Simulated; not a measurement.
# Magnetic state of MnSe from several starts, part 2 of 2

Wanted: the moments of MnSe and the energy of each order that was tried.

Plane-wave spin-polarised DFT; first run at PBEsol with U = 4 eV on Mn d; each input names its own settings.

So far, largest site moment (μB): step 2 (order 1, typed as ferro +) 4.56; step 3 (start 2: antiferro q=(0,1/2,1/2) +−) 4.53; step 4 (run 3 (antiferro q=(0,0,1/2) +−)) 4.46.

The database entry behind the starting cell differs from later determinations by our own check (about 0.4 % short), so it need not match the best structure at ambient conditions.

### Step 5. Start 4: antiferro q=(0,1/2,1/2) +−

Level of this step: PBEsol with U = 4 eV on Mn d; plane-wave spin-polarised DFT, collinear, default PAW files, self-consistent single point.

An open shell under U can end in several orbital states, so this order is run again from the occupation matrices of the lowest run so far.

Input file input.yaml:

```yaml
crystal:
  lattice:
    - [0.0, 2.72, 2.72]
    - [5.44, 0.0, 5.44]
    - [5.44, 2.72, 2.72]
  atoms:
    - { symbol: Mn, position: [0.0, 0.0, 0.0], spin: 4.5 }
    - { symbol: Mn, position: [0.0, 0.5, 0.0], spin: -4.5 }
    - { symbol: Se, position: [0.5, 0.0, 0.5] }
    - { symbol: Se, position: [0.5, 0.5, 0.5] }
magnetization:
  spin_polarized: true
kpoints:
  mp_grid: { grid: [8, 4, 8] }
hamiltonian:
  xc: pbesol
  hubbard:
    occupation_matrices:
      a0_more:
        matrix:
          - [0.9919, 0.0001, 0.0001, 0.0, -0.0003]
          - [0.0001, 0.9976, 0.0, 0.0003, 0.0]
          - [0.0001, 0.0, 0.9976, -0.0003, 0.0]
          - [0.0, 0.0003, -0.0003, 0.9919, 0.0]
          - [-0.0003, 0.0, 0.0, 0.0, 0.9976]
      a0_less:
        matrix:
          - [0.1292, -0.0005, -0.0005, 0.0, 0.001]
          - [-0.0005, 0.0252, 0.0, -0.0009, 0.0]
          - [-0.0005, 0.0, 0.0252, 0.0009, 0.0]
          - [0.0, -0.0009, 0.0009, 0.1292, 0.0]
          - [0.001, 0.0, 0.0, 0.0, 0.0252]
    sites:
      - { site: 0, l: d, u_eff: 4.0, starting_ns: [{ spin: up, occupation_matrix: a0_more }, { spin: down, occupation_matrix: a0_less }] }
      - { site: 1, l: d, u_eff: 4.0, starting_ns: [{ spin: up, occupation_matrix: a0_less }, { spin: down, occupation_matrix: a0_more }] }
    projectors: ortho-atomic
scf:
  occupations: { method: fermi_dirac, width: 0.1 }
  lower_state_search: "off"
checkpoint:
  write: ground.run
  compress: false
  write_wavefunctions: false
  write_every: 100000
```

Started as:

```bash
$ dft run input.yaml --threads 4 --pin off --max-ram 8192MiB --backend cpu --events-out ev --progress --plain --runs-dir out
```

Numbers of over 12 decimals in the logs are rounded to 6 here.

The program printed:

```text
[...]
Crystal: 4 atoms, lattice volume = 80.495 Å³
Basis set: ecut = 420 eV, 1539 PW (Γ)
Bands: 43, of which v1, the nominal top of the filled ones, is band 31 counted from 1 (30 counted from 0)
Symmetry: 2 space group operations
k-points: 132 of 256
[...]
Starting moments: Σ|m| = 9 μB on 2 of 4 sites
[...]
Free energy (F): -18585.212706 eV
[...]
Internal energy: -18585.209093 eV  (E = F + TS)
E sigma→0 (E₀):  -18585.210900 eV
Entropy (-TS):   -0.003613 eV (-0.903 meV/atom)
Fermi energy:    11.171199 eV
[...]
--- Specified on-site occupations, and those of the state reported ---
  electrons in the specified blocks: 10.6212 specified, 10.5573 found
[...]
Occupation matrices written to <dir>
[key lines of the parts left out:]
SCF converged after 12 iterations
Magnetization: 0.0000 μB (31.0000 up, 31.0000 down)
```

Wall time 12 s (4 threads of Arm Neoverse V1, shared host); peak memory 0.95 GiB; 45 s of CPU time.

The run ends antiferromagnetic, with moments up to 4.53 μB, 4.66 meV an atom below the first run in free energy.

It ends on the same state as the earlier run of this order.

### Step 6. Run 5 (ferro +)

The same order again, its shells started from the orbital state of the lowest run.

input.yaml: that of step 5 with these lines changed.

```diff
@@ -3,8 +3,6 @@
     - [0.0, 2.72, 2.72]
-    - [5.44, 0.0, 5.44]
-    - [5.44, 2.72, 2.72]
+    - [2.72, 0.0, 2.72]
+    - [2.72, 2.72, 0.0]
   atoms:
     - { symbol: Mn, position: [0.0, 0.0, 0.0], spin: 4.5 }
-    - { symbol: Mn, position: [0.0, 0.5, 0.0], spin: -4.5 }
-    - { symbol: Se, position: [0.5, 0.0, 0.5] }
     - { symbol: Se, position: [0.5, 0.5, 0.5] }
@@ -13,3 +11,3 @@
 kpoints:
-  mp_grid: { grid: [8, 4, 8] }
+  mp_grid: { grid: [8, 8, 8] }
 hamiltonian:
@@ -34,3 +32,2 @@
       - { site: 0, l: d, u_eff: 4.0, starting_ns: [{ spin: up, occupation_matrix: a0_more }, { spin: down, occupation_matrix: a0_less }] }
-      - { site: 1, l: d, u_eff: 4.0, starting_ns: [{ spin: up, occupation_matrix: a0_less }, { spin: down, occupation_matrix: a0_more }] }
     projectors: ortho-atomic
```

The program printed:

```text
[...]
Crystal: 2 atoms, lattice volume = 40.247 Å³
Basis set: ecut = 420 eV, 749 PW (Γ)
Bands: 22, of which v1, the nominal top of the filled ones, is band 16 counted from 1 (15 counted from 0)
Symmetry: 4 space group operations
k-points: 150 of 512
[...]
Starting moments: Σ|m| = 4.5 μB on 1 of 2 sites
[...]
Free energy (F): -9292.597041 eV
[...]
Internal energy: -9292.594512 eV  (E = F + TS)
E sigma→0 (E₀):  -9292.595777 eV
Entropy (-TS):   -0.002528 eV (-1.264 meV/atom)
Fermi energy:    11.228954 eV
[...]
--- Specified on-site occupations, and those of the state reported ---
  electrons in the specified blocks: 5.3106 specified, 5.2706 found
[...]
Occupation matrices written to <dir>
[key lines of the parts left out:]
SCF converged after 11 iterations
Magnetization: 4.9999 μB (18.0000 up, 13.0000 down)
```

It took 4.4 s on 4 threads; peak memory 0.51 GiB; 16 s of CPU time.

The run ends ferromagnetic, with moments up to 4.56 μB.

It ends on the same state as the earlier run of this order.

### Step 7. Ranking

Lowest of the starts tried; no proof of the ground state. Ranking, by row:

```csv
typed order,final state,order kept,energy over the lowest (meV an atom),energy (meV a magnetic atom),largest moment (μB),net moment (μB a cell),atoms
"antiferro q=(0,0,1/2) +-",antiferromagnetic,yes,0,0,4.464,0,4
"antiferro q=(0,1/2,1/2) +-",antiferromagnetic,yes,14.21,28.43,4.532,0,4
ferro +,ferromagnetic,yes,18.87,37.74,4.558,5,2
```

### Step 8. Do the couplings give these energies?

Couplings from a run on the lowest state (constrained moments), the nearest shells, then any above a tenth of the largest J:

```csv
pair,distance (Å),mean J (meV),range within the shell (meV)
Mn–Mn,3.85,0.0618,0.037
Mn–Mn,5.44,-1.85,0
Mn–Mn,6.66,-0.146,0.022
Mn–Mn,7.69,-0.316,0.022
Mn–Mn,8.60,-0.0985,0
Mn–Mn,9.42,-0.0336,0.0059
Mn–Mn,10.18,3.3e-4,0
```

With E = −Σ J e·e over ordered pairs, summed pair by pair out to 10.88 Å, the orders cost (meV a magnetic atom):

```csv
typed order,self-consistent,from the couplings
"antiferro q=(0,0,1/2) +-",0.0,0.0
"antiferro q=(0,1/2,1/2) +-",28.4,21.0
ferro +,37.7,27.8
```

### Step 9. Outcome

```json
{
  "lowest state found": "antiferromagnetic (typed antiferro q=(0,0,1/2) +−)",
  "largest site moment in that state": "4.46 μB",
  "net moment a cell in that state": "0 μB",
  "next state": "antiferromagnetic, 28.4 meV a magnetic atom higher"
}
```

**Reading.** Of the runs that finished, the antiferromagnetic state from the start «antiferro q=(0,0,1/2) +−» lies lowest, with moments up to 4.46 μB, 28 meV a magnetic atom below the next, another antiferromagnetic state. The moments on Mn change by no more than 3 % between the orders, so they keep their size. The couplings rank the orders as the self-consistent runs do; the largest miss is 9.97 meV, on an order at 37.7 meV.

To bear in mind: Only 3 distinct end states were reached, which is no proof of the ground state: further patterns and wavevectors are not in the ranking. The cell is a database entry; whether it is the phase that this substance takes at low temperature was not checked, so the results belong to this structure alone. The program's own search for lower states was off in the run that this rests on.

[Logs and program files are shortened in this print: banners, set-up blocks, solver, clock and traceback lines can be left out without a mark of their own.]

[Logs are printed without paths, hosts, clocks, repeated set-up lines and the standing remarks that a program may print on its own settings, such as how far it seeks lower states.]

[Hosts, paths, dates, database ids (printed as entryN), source tags and the programs' standing remarks are cut or masked in the printed files.]

[Where a cell is said to come from a database of computed structures, the database is the Materials Project.]
